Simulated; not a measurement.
# Formation energy and levels of the substitutional impurity S_O in SrLaAlO4 (I4mm)

Wanted: the transition levels of a substitutional impurity in SrLaAlO4 (I4mm), from a cell of 28 host atoms with 1 O taken out and 1 S put in.

Method: place-levels on PBEsol runs: charge-transition levels and formation energies with image-charge correction and potential alignment at the atomic sites; PAW set soft_1.

## 1. Set-up

The cell holds 28 atoms: 4 Sr, 4 La, 4 Al, 1 S and 15 O. Its edges and angles: a = 7.506 Å, b = 7.506 Å, c = 6.750 Å, α = 106.1°, β = 106.1°, γ = 90.0°. It derives from SrLaAlO4 (space group I4mm). Nearest the centre at fractional (0.419, 0.419, 0.678): S4 at 0.00 Å, Al24 at 2.06 Å, Sr1 at 2.44 Å, La23 at 2.66 Å, La16 at 2.66 Å, La9 at 2.66 Å, La2 at 2.66 Å, O6 at 2.71 Å.

The host's dielectric constants go in as inputs: (4.33, 4.33, 4.43) for the electrons alone, (22.40, 22.40, 18.57) with the ions, computed on the host (DFPT, PBEsol).

The cell's shortest repeat is 6.8 Å.

## 2. Charge states

Levels follow from differences of total energies between charge states, each relaxed by itself.

Each atom starts 0.05 Å or so off its site in a random direction: a symmetric start keeps its symmetry, and would miss off-centre moves and Jahn–Teller distortions. Forces are taken at the zone centre alone. The cell holds 1 electron more than the neutral one, with a uniform background that keeps it neutral on the whole. The electron count is odd, so at least one spin is unpaired; this run locks the moment at 1 μB.

The sampling was tested on the host first: at the k-points planned (1x1x1 Gamma-centred) its energy lies 0.025 eV an atom from the dense-mesh value, so the final energies take a denser sampling.

One state's input; the others differ in charge, spin, start and seed, and in occupations where the table says so.

File qm1_M1.relax/input.yaml:

```yaml
crystal:
  lattice:
    - [0.0, -7.50578578, 0.0]
    - [7.50578578, 0.0, 0.0]
    - [-1.87644644, 1.87644644, 6.20683091]
  atoms:
    - { symbol: Sr, position: [0.32110267, 0.32110267, 0.28441067] }
    - { symbol: La, position: [0.17910726, 0.17910726, 0.71642904] }
    - { symbol: Al, position: [0.00252538, 0.00252538, 0.01010151] }
    - { symbol: S, position: [0.41941923, 0.41941923, 0.67767692] }
    - { symbol: O, position: [0.08194989, 0.08194989, 0.32779955] }
    - { symbol: O, position: [0.49794804, 0.24794804, 0.99179215] }
    - { symbol: O, position: [0.24794804, 0.49794804, 0.99179215] }
    - { symbol: Sr, position: [0.32110267, 0.82110267, 0.28441067] }
    - { symbol: La, position: [0.17910726, 0.67910726, 0.71642904] }
    - { symbol: Al, position: [0.00252538, 0.50252538, 0.01010151] }
    - { symbol: O, position: [0.41941923, 0.91941923, 0.67767692] }
    - { symbol: O, position: [0.08194989, 0.58194989, 0.32779955] }
    - { symbol: O, position: [0.49794804, 0.74794804, 0.99179215] }
    - { symbol: O, position: [0.24794804, 0.99794804, 0.99179215] }
    - { symbol: Sr, position: [0.82110267, 0.32110267, 0.28441067] }
    - { symbol: La, position: [0.67910726, 0.17910726, 0.71642904] }
    - { symbol: Al, position: [0.50252538, 0.00252538, 0.01010151] }
    - { symbol: O, position: [0.91941923, 0.41941923, 0.67767692] }
    - { symbol: O, position: [0.58194989, 0.08194989, 0.32779955] }
    - { symbol: O, position: [0.99794804, 0.24794804, 0.99179215] }
    - { symbol: O, position: [0.74794804, 0.49794804, 0.99179215] }
    - { symbol: Sr, position: [0.82110267, 0.82110267, 0.28441067] }
    - { symbol: La, position: [0.67910726, 0.67910726, 0.71642904] }
    - { symbol: Al, position: [0.50252538, 0.50252538, 0.01010151] }
    - { symbol: O, position: [0.91941923, 0.91941923, 0.67767692] }
    - { symbol: O, position: [0.58194989, 0.58194989, 0.32779955] }
    - { symbol: O, position: [0.99794804, 0.74794804, 0.99179215] }
    - { symbol: O, position: [0.74794804, 0.99794804, 0.99179215] }
  host:
    repeats: [2, 2, 1]
    atoms:
      - { symbol: Sr, position: [0.64220534, 0.64220534, 0.28441067] }
      - { symbol: La, position: [0.35821452, 0.35821452, 0.71642904] }
      - { symbol: Al, position: [0.00505076, 0.00505076, 0.01010151] }
      - { symbol: O, position: [0.83883846, 0.83883846, 0.67767692] }
      - { symbol: O, position: [0.16389978, 0.16389978, 0.32779955] }
      - { symbol: O, position: [0.99589607, 0.49589607, 0.99179215] }
      - { symbol: O, position: [0.49589607, 0.99589607, 0.99179215] }
total_charge: -1
basis:
  ecutwfc: 420
  xc_grid: 2
hamiltonian:
  xc: pbesol
  pseudopotentials: { kind: paw, paw: { folder: soft_1 }, xc_functional: pbe }
kpoints:
  mp_grid: { grid: [1, 1, 1] }
magnetization:
  spin_polarized: true
  initial_magnetization: 1
  spin_locking: { lock_magnetization: hard }
scf:
  occupations: { method: fixed }
  max_iter: 100
output:
  forces: true
  charged_corrections:
    epsilon: [4.33, 4.33, 4.43]
    static_epsilon: [22.4, 22.4, 18.57]
    defect_position: [0.419419, 0.419419, 0.677677]
relax:
  f_tol: 0.02
  max_steps: 80
  random_displacement: { amplitude: 0.05, seed: 1136 }
checkpoint:
  write: "../qm1_M1.relax.run"
  compress: false
  write_wavefunctions: true
  write_every: 100000
```

Launch:

```bash
$ dft run input.yaml --threads 4 --pin off --max-ram 15073MiB --backend cpu --events-out ev --progress --plain --runs-dir out
```

Defect states can disperse in a cell of this size, so the energy is taken again at a 2×2×2 shifted mesh, on the relaxed structure.

The run of this state that the levels use, under PBEsol:

File qm1_M1.point/input.yaml:

```yaml
crystal:
  checkpoint: "../qm1_M1.relax.run"
  host: checkpoint
total_charge: -1
basis:
  ecutwfc: 420
  xc_grid: 2
hamiltonian:
  xc: pbesol
  pseudopotentials: { kind: paw, paw: { folder: soft_1 }, xc_functional: pbe }
kpoints:
  mp_grid: { grid: [2, 2, 2], shift: [0.5, 0.5, 0.5] }
magnetization:
  spin_polarized: true
  initial_magnetization: 1
  spin_locking: { lock_magnetization: hard }
scf:
  occupations: { method: fermi_dirac, width: 0.01 }
  max_iter: 100
output:
  forces: true
  eigenvalues: true
  charged_corrections:
    epsilon: [4.33, 4.33, 4.43]
    static_epsilon: [22.4, 22.4, 18.57]
    defect_position: [0.419419, 0.419419, 0.677677]
  eigenstates: { localisation: true }
  populations: true
  efg: {}
  band_densities: [{ bands: [v1, v1] }, { bands: [c1, c1] }]
  write_density: true
  write_potential: true
  volumetric_format: npy
  elf: true
checkpoint:
  read: "../qm1_M1.relax.run"
  write: "../qm1_M1.point.run"
  compress: false
  write_wavefunctions: false
  write_every: 100000
```

Relaxations under PBEsol at the zone centre alone; times on 4 threads of Arm Neoverse V1, shared host:

| charge | moment (μB) | occupations | outcome | steps | largest displacement against the far atoms (Å) | time |
| --- | --- | --- | --- | --- | --- | --- |
| −1 | 1 | fixed | converged | 7 | 0.29 | 21 s |
| 0 | 0 | fixed | converged | 7 | 0.29 | 11 s |
| +1 | 1 | fixed | not converged | - | - | 21 s |
| +1 | 1 | fermi-dirac | converged | 8 | 0.28 | 28 s |

Single points under PBEsol at a 2×2×2 shifted mesh; times on 4 threads of Arm Neoverse V1, shared host:

| charge | moment (μB) | occupations | outcome | time |
| --- | --- | --- | --- | --- |
| −1 | 1 | fermi-dirac | converged | 36 s |
| 0 | 0 | fermi-dirac | converged | 12 s |
| +1 | 1 | fermi-dirac | converged | 32 s |

Distances (Å) from S4 to the nearest atoms after relaxation with PBEsol:

| charge | moment (μB) | 1. | 2. | 3. | 4. | 5. | 6. |
| --- | --- | --- | --- | --- | --- | --- | --- |
| −1 | 1 | Al 2.40 | Sr 2.52 | La 2.74 | La 2.75 | La 2.75 | La 2.78 |
| 0 | 0 | Al 2.40 | Sr 2.52 | La 2.74 | La 2.77 | La 2.77 | La 2.80 |
| +1 | 1 | Al 2.46 | Sr 2.51 | La 2.78 | La 2.78 | La 2.78 | La 2.79 |

## 3. Placing the levels, PBEsol, a 2×2×2 shifted mesh

A charged cell interacts with its images and the background, and its potential has another zero than the host's. place-levels removes the first by a point-charge model, screened by the static dielectric constant since the ions have relaxed around the charge, and the second by comparing potentials at atoms far from the defect.

The host is a run of the defect-free crystal in the same cutoffs, grids and k-points, so that basis and sampling errors cancel in part in the differences. The host is run in a cell of 7 atoms on a matching mesh. Its band edges are searched through the zone by a band path, so the gap is smaller than, or equal to, that on the mesh. Chemical potentials are energies per atom of O (O2 molecule) and S (S12 rings, Pnnm, not the stable S8 form), run with the same functional and cutoff.

File levels.point.yaml:

```yaml
host:
  run: host.point.run
states: [qm1_M1.point.run, q0.point.run, qp1_M1.point.run]
geometry_from:
  qm1_M1.point.run: qm1_M1.relax.run
  q0.point.run: q0.relax.run
  qp1_M1.point.run: qp1_M1.relax_smeared.run
  host.point.run: host.relax.run
chemical_potentials:
  O:
    energy: -558.291301
    dataset: <sha256 of the dataset>
  S:
    energy: -884.879195
    dataset: "<sha256 of the dataset>"
epsilon: [4.33, 4.33, 4.43]
static_epsilon: [22.4, 22.4, 18.57]
vertical:
  - { from: qm1_M1.point.run, to: qm1_M1.point_neutral.run }
  - { from: qp1_M1.point.run, to: qp1_M1.point_neutral.run }
```

Launch:

```bash
$ dft place-levels levels.point.yaml -- --threads 4 --pin off --max-ram 15073MiB
```

Numbers of over 12 decimals in the logs are rounded to 6 here.

Log:

```text
[... repeated set-up lines and file paths are left out, and long positions are rounded to six places ...]
(+1/0) 0.058 eV above the valence edge, 2.986 eV under the conduction edge
(0/-1) 3.119 eV above the valence edge (+3.552 eV without the band-filling correction), in the conduction band
formation energy of charge +1: +3.534 eV with the Fermi level at the valence edge
formation energy of charge 0: +3.593 eV with the Fermi level at the valence edge
formation energy of charge -1: +6.712 eV with the Fermi level at the valence edge
vertical -1 to 0: no energy, since no alignment is typed
  the change from vertical[0].from (qm1_M1.point.run) to vertical[0].to (qm1_M1.point_neutral.run): by its potential at epsilon [4.33, 4.33, 4.43] it stands at 0.365 0.367 0.644, with an rms radius of about 3.9 Å (2.8 2.8 0.5 Å across the planes of the cell's [...]
vertical +1 to 0: no energy, since no alignment is typed
  the change from vertical[1].from (qp1_M1.point.run) to vertical[1].to (qp1_M1.point_neutral.run): by its potential at epsilon [4.33, 4.33, 4.43] it stands at 0.448 0.447 0.842, with an rms radius of about 3.0 Å (1.5 1.5 2.0 Å across the planes of the cell's [...]
  edges by pbesol, gap 3.045 eV; the host is sampled to repeats of 17.17 Å
  the defect's cells are sampled to repeats of 17.17 Å, like sampling
  charge +1: -50069.5140 eV with its correction of +0.365 eV, at epsilon [22.4, 22.4, 18.57], aligned at sites: +0.2261 eV, mean over 17 atomic sites at or beyond 3.38 Å from the host's site at [0.4178, 0.4178, 0.6760] by the defect at [0.4194, 0.4194, [...]
  states[2] (qp1_M1.point.run): levels filled in part (TS 0.002 eV): its energy is of no whole electron's
  charge 0: +0.000 eV for its dipole among its images, +0.000 omitted
  charge -1: -50045.9128 eV with its correction of -0.126 eV, at epsilon [22.4, 22.4, 18.57], aligned at sites: +0.2646 eV, mean over 17 atomic sites at or beyond 3.38 Å from the host's site at [0.4178, 0.4178, 0.6760] by the defect at [0.4194, 0.4194, [...]
  of states[2] (qp1_M1.point.run): it parts from the run at its places by a charge that spreads by about 2 Å along one vector (1.1 Å or more is wide), by its potential at epsilon [4.33, 4.33, 4.43], taken for that of held ions (one typed too small widens it), [...]
  of states[1] (q0.point.run): its alignment with the host at atomic sites is doubtful: the mean over the far sites moves by +0.1658 eV from their farther parts to their nearer, more than 0.05 eV. [...]
  of states[0] (qm1_M1.point.run): it parts from the run at its places by a charge that spreads by about 2.8 Å along one vector (1.2 Å or more is wide), by its potential at epsilon [4.33, 4.33, 4.43], taken for that of held ions (one typed too small widens [...]
  of vertical[0].from (qm1_M1.point.run): its sublattices stand up to 0.0426 Å off the host's, which by the two runs' forces adds about -0.04 eV to its energy against the host's, and moves the band edges: relax the crystal first, and build the cells on it; [...]
  vertical[1].from (qp1_M1.point.run): levels filled in part (TS 0.002 eV): its energy is of no whole electron's
  of vertical[1].from (qp1_M1.point.run): its sublattices stand up to 0.0323 Å off the host's, which by the two runs' forces adds about -0.04 eV to its energy against the host's, and moves the band edges: relax the crystal first, and build the cells on it; [...]
```

Wall time 0.26 s (4 threads of Arm Neoverse V1, shared host).

Under PBEsol the gap is 3.04 eV, (+1/0) 0.06, (0/−1) 3.12 (outside the gap) (with band filling) eV.

Levels between the charges placed, in eV above the valence top:

|  | gap (eV) | (+1/0) | (0/−1) |
| --- | --- | --- | --- |
| PBEsol | 3.04 | 0.06 | 3.12 |

Corrections by state:

| charge | moment (μB) | image terms and alignment (eV) | band filling (eV) | ε used | over the lowest of its charge, as the program ranks them, band filling apart (eV) |
| --- | --- | --- | --- | --- | --- |
| +1 | 1.0 | 0.365 | - | principal values (18.57, 22.40, 22.40) | 0.000 |
| 0 | 0.0 | 0.000 | - | - | 0.000 |
| −1 | 1.0 | -0.126 | -0.433 | principal values (18.57, 22.40, 22.40) | 0.000 |

The charged structures listed were also run neutral, and place-levels reads from each pair, by the potential or the spins, how wide the charge is by which they differ; that can be the carrier of either run.

| charge | rms radius (Å) | spread where it is widest against the cell (Å) | wide from (Å) | reading |
| --- | --- | --- | --- | --- |
| +1 | 3.0 | 2.04 | 1.08 | wide |
| −1 | 3.9 | 2.76 | 1.24 | wide |

The neutral runs of these pairs need not share the spin of the lowest neutral state, and very wide values only mean spread over the cell.

From the program's caveats on the states, each cut to its opening words:

- charge +1 (1 μB): it parts from the run at its places by a charge that spreads by about 2 Å along one vector (1.1 Å or more is wide), by its potential at epsilon [4.33, 4.33, [...]
- charge +1 (1 μB): its alignment with the host at atomic sites is doubtful: the mean over the far sites moves by +0.1092 eV from their farther parts to their nearer, more than [...]
- charge +1 (1 μB): the host's ions (past the first shell or, of a walk that freed a part, those that it held) aren't shown at rest: they stand up to 0.104 Å off their sites, 1.49 [...]
- charge +1 (1 μB): its sublattices stand up to 0.0323 Å off the host's, which by the two runs' forces adds about -0.04 eV to its energy against the host's, and moves the band [...]
- charge 0: its alignment with the host at atomic sites is doubtful: the mean over the far sites moves by +0.1658 eV from their farther parts to their nearer, more than [...]
- charge 0: its sublattices stand up to 0.0257 Å off the host's, which by the two runs' forces adds about -0.03 eV to its energy against the host's, and moves the band [...]
- charge −1 (1 μB): it parts from the run at its places by a charge that spreads by about 2.8 Å along one vector (1.2 Å or more is wide), by its potential at epsilon [4.33, 4.33, [...]
- charge −1 (1 μB): a band-filling correction moves a carrier to the host's band edge, which changes its energy by -0.433 eV
- charge −1 (1 μB): its alignment with the host at atomic sites is doubtful: the mean over the far sites moves by +0.0572 eV from their farther parts to their nearer, more than [...]
- charge −1 (1 μB): its sublattices stand up to 0.0426 Å off the host's, which by the two runs' forces adds about -0.04 eV to its energy against the host's, and moves the band [...]

Formation energies (eV), elemental references (Δμ(O) = 0.00 eV, Δμ(S) = 0.00 eV):

| charge | Fermi level at the valence top | at the conduction bottom |
| --- | --- | --- |
| +1 | 3.53 | 6.58 |
| 0 | 3.59 | 3.59 |
| −1 | 6.71 | 3.67 |

## 4. Levels against the band edges, PBEsol, cutoff 250

File qm1_M1.s0/input.yaml:

```yaml
crystal:
  checkpoint: "../qm1_M1.relax.run"
  host: checkpoint
total_charge: -1
basis:
  ecutwfc: 250
  xc_grid: 2
hamiltonian:
  xc: pbesol
  pseudopotentials: { kind: paw, paw: { folder: soft_1 }, xc_functional: pbe }
kpoints:
  mp_grid: { grid: [2, 2, 2], shift: [0.5, 0.5, 0.5] }
magnetization:
  spin_polarized: true
  initial_magnetization: 1
  spin_locking: { lock_magnetization: hard }
scf:
  occupations: { method: fermi_dirac, width: 0.01 }
  max_iter: 100
output:
  forces: true
  eigenvalues: true
  charged_corrections:
    epsilon: [4.33, 4.33, 4.43]
    static_epsilon: [22.4, 22.4, 18.57]
    defect_position: [0.419419, 0.419419, 0.677677]
checkpoint:
  write: "../qm1_M1.s0.run"
  compress: false
  write_wavefunctions: false
  write_every: 100000
```

Run time: 20 s. Hardware: 4 threads; peak memory 0.81 GiB; 76 s of CPU time.

File levels.s0.yaml:

```yaml
host:
  run: host.s0.run
states: [qm1_M1.s0.run, q0.s0.run, qp1_M1.s0.run]
geometry_from:
  qm1_M1.s0.run: qm1_M1.relax.run
  q0.s0.run: q0.relax.run
  qp1_M1.s0.run: qp1_M1.relax_smeared.run
  host.s0.run: host.relax.run
```

Launch:

```bash
$ dft place-levels levels.s0.yaml -- --threads 4 --pin off --max-ram 15073MiB
```

Log:

```text
(+1/0) 0.047 eV above the valence edge, 2.994 eV under the conduction edge
[...]
edges by pbesol, gap 3.042 eV; the host is sampled to repeats of 17.17 Å
[... the lines on each state left out ...]
```

It took 0.16 s on 4 threads.

Under PBEsol the gap is 3.04 eV, (+1/0) 0.05, (0/−1) 3.06 (outside the gap) (with band filling) eV; the stage before (PBEsol) gave a gap of 3.04 eV and levels within 0.06 eV of these.

## 5. place-levels, PBEsol, cutoff 300

qm1_M1.s1/input.yaml, as its differences from qm1_M1.s0/input.yaml of step 4:

```diff
@@ -5,3 +5,3 @@
 basis:
-  ecutwfc: 250
+  ecutwfc: 300
   xc_grid: 2
@@ -27,3 +27,3 @@
 checkpoint:
-  write: "../qm1_M1.s0.run"
+  write: "../qm1_M1.s1.run"
   compress: false
```

Elapsed: 21 s, on 4 threads; peak memory 0.96 GiB.

File levels.s1.yaml:

```yaml
host:
  run: host.s1.run
  levels_from: { run: edges.s1.run }
states: [qm1_M1.s1.run, q0.s1.run, qp1_M1.s1.run]
geometry_from:
  qm1_M1.s1.run: qm1_M1.relax.run
  q0.s1.run: q0.relax.run
  qp1_M1.s1.run: qp1_M1.relax_smeared.run
  host.s1.run: host.relax.run
```

Launch:

```bash
$ dft place-levels levels.s1.yaml -- --threads 4 --pin off --max-ram 15073MiB
```

Log:

```text
(+1/0) 0.055 eV above the valence edge, 2.993 eV under the conduction edge
[...]
edges by pbesol of host.levels_from (edges.s1.run), its mesh sampled to repeats of 37.53 Å (the valence edge +0.129 eV and the conduction edge -0.550 eV from those of the host's own run), gap 3.048 eV; the host is sampled to repeats of 17.17 Å
[... the lines on each state left out ...]
```

It took 0.2 s on 4 threads.

Under PBEsol the gap is 3.05 eV, (+1/0) 0.06, (0/−1) 3.13 (outside the gap) (with band filling) eV; the stage before (PBEsol) gave a gap of 3.04 eV and levels within 0.07 eV of these.

## 6. place-levels, PBEsol, cutoff 350

qm1_M1.s2/input.yaml, as its differences from qm1_M1.s1/input.yaml of step 5:

```diff
@@ -5,3 +5,3 @@
 basis:
-  ecutwfc: 300
+  ecutwfc: 350
   xc_grid: 2
@@ -27,3 +27,3 @@
 checkpoint:
-  write: "../qm1_M1.s1.run"
+  write: "../qm1_M1.s2.run"
   compress: false
```

Elapsed: 25 s, on 4 threads; peak memory 1.1 GiB.

File levels.s2.yaml:

```yaml
host:
  run: host.s2.run
states: [qm1_M1.s2.run, q0.s2.run, qp1_M1.s2.run]
geometry_from:
  qm1_M1.s2.run: qm1_M1.relax.run
  q0.s2.run: q0.relax.run
  qp1_M1.s2.run: qp1_M1.relax_smeared.run
  host.s2.run: host.relax.run
```

Launch:

```bash
$ dft place-levels levels.s2.yaml -- --threads 4 --pin off --max-ram 15073MiB
```

Log:

```text
(+1/0) 0.056 eV above the valence edge, 2.985 eV under the conduction edge
[...]
edges by pbesol, gap 3.041 eV; the host is sampled to repeats of 17.17 Å
[... the lines on each state left out ...]
```

It took 0.16 s on 4 threads.

Under PBEsol the gap is 3.04 eV, (+1/0) 0.06, (0/−1) 3.12 (outside the gap) (with band filling) eV; the stage before (PBEsol) gave a gap of 3.05 eV and levels within 0.01 eV of these.

(Part 1 of 2 ends here.)

[Logs are printed without paths, hosts, clocks, repeated set-up lines and the standing remarks that a program may print on its own settings, such as how far it seeks lower states.]

[Hosts, paths, dates, database ids (printed as entryN), source tags and the programs' standing remarks are cut or masked in the printed files.]

[Where a table of states has a column of steps, it counts the stored structures, which are thinned; the runs took as many ionic steps or more.]

[A defect's name tells the site on which it was built; relaxed atoms can leave that site.]

[For some hosts the program warned that the k-mesh of the response run may be too coarse for force constants and the static dielectric constant; such warnings are not shown here.]
